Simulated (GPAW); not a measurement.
The Se K edge of atom 1 in MgSe (F-43m), with 4 Mg at 2.57 Å (tetrahedral, site symmetry -43m), was computed in 2 ways: full core hole (charged cell) and no core hole. Program and functional: GPAW, LDA, Gaussian full width 2.33 eV up to 4 eV, rising linearly to 3.5 eV at 25 eV; cells of 2 and 12 atoms (the run without a hole in the smaller).

Each run is counted from its own lowest empty level or Fermi level and scaled to a mean of 1 over its first 20 eV.

| E (eV) | run 1 | run 2 |
| --- | --- | --- |
| -2.0 | 0.00 | 0.00 |
| -1.0 | 0.01 | 0.00 |
| 0.0 | 0.06 | 0.04 |
| 1.0 | 0.30 | 0.19 |
| 2.0 | 0.78 | 0.48 |
| 3.0 | 1.26 | 0.98 |
| 4.0 | 1.51 | 1.56 |
| 5.0 | 1.53 | 1.66 |
| 6.0 | 1.35 | 1.22 |
| 7.0 | 1.13 | 0.95 |
| 8.0 | 0.94 | 1.17 |
| 9.0 | 0.74 | 1.22 |
| 10.0 | 0.67 | 1.02 |
| 11.0 | 0.78 | 0.91 |
| 12.0 | 0.95 | 0.74 |
| 13.0 | 1.06 | 0.54 |
| 14.0 | 1.07 | 0.70 |
| 15.0 | 1.09 | 1.28 |
| 16.0 | 1.13 | 1.74 |
| 17.0 | 1.10 | 1.56 |
| 18.0 | 1.02 | 1.02 |
| 19.0 | 0.97 | 0.62 |
| 20.0 | 0.95 | 0.55 |
| 21.0 | 0.95 | 0.78 |
| 22.0 | 0.95 | 1.18 |
| 23.0 | 0.96 | 1.47 |
| 24.0 | 0.94 | 1.44 |
| 25.0 | 0.85 | 1.13 |
| 26.0 | 0.72 | 0.75 |
| 27.0 | 0.61 | 0.46 |
| 28.0 | 0.57 | 0.33 |
| 29.0 | 0.59 | 0.39 |
| 30.0 | 0.63 | 0.60 |
| 31.0 | 0.69 | 0.84 |
| 32.0 | 0.71 | 0.96 |

Which run is which?

Run 1: full core hole (charged cell) (area from −2 to 6 eV 6.1, main maxima 4.6 eV (1.55) and 16.2 eV (1.14)). Run 2: no core hole (area from −2 to 6 eV 5.6, main maxima 4.6 eV (1.71), 8.6 eV (1.25), 16.2 eV (1.76) and 23.4 eV (1.50)). With each curve scaled to its own mean, the area from −2 to 6 eV with the hole is 6.1 against 5.6, and the centre of weight from −1 to 20 eV moves by -0.2 eV (first and strongest maxima below 20 eV: 4.6 eV (1.71), 8.6 eV (1.25) and 16.2 eV (1.76) without the hole, 4.6 eV (1.55) and 16.2 eV (1.14) with it); the shape changes all the same, by 30 % r.m.s.

Measured cost of the runs behind these results (GPAW, LDA, MgSe, cutoff 430 eV), all on 4 MPI ranks of Arm Neoverse V2, shared host:

| run | atoms | k-mesh | spectrum's k-mesh | empty bands | core hole | wall time |
| --- | --- | --- | --- | --- | --- | --- |
| SCF | 2 | 7×7×7 | – | – | – | 3.9 s |
| core-level spectrum | 2 | 7×7×7 | 4×4×4 | 34 | – | 9.6 s |
| core-level spectrum | 12 | 2×2×2 | 3×2×3 | 189 | FCH | 2.5 min |

[Hosts, paths, dates, database ids (printed as entryN), source tags and the programs' standing remarks are cut or masked in the printed files.]

[Lists of maxima count a maximum above −3 eV only where it reaches 4 % of the highest in the window and stands out from its surroundings by 2 % of it (1.5 % where it reaches 55 %); shoulders and weaker maxima are passed over, and of the rest the first, up to two pre-edge ones and the few strongest are named.]
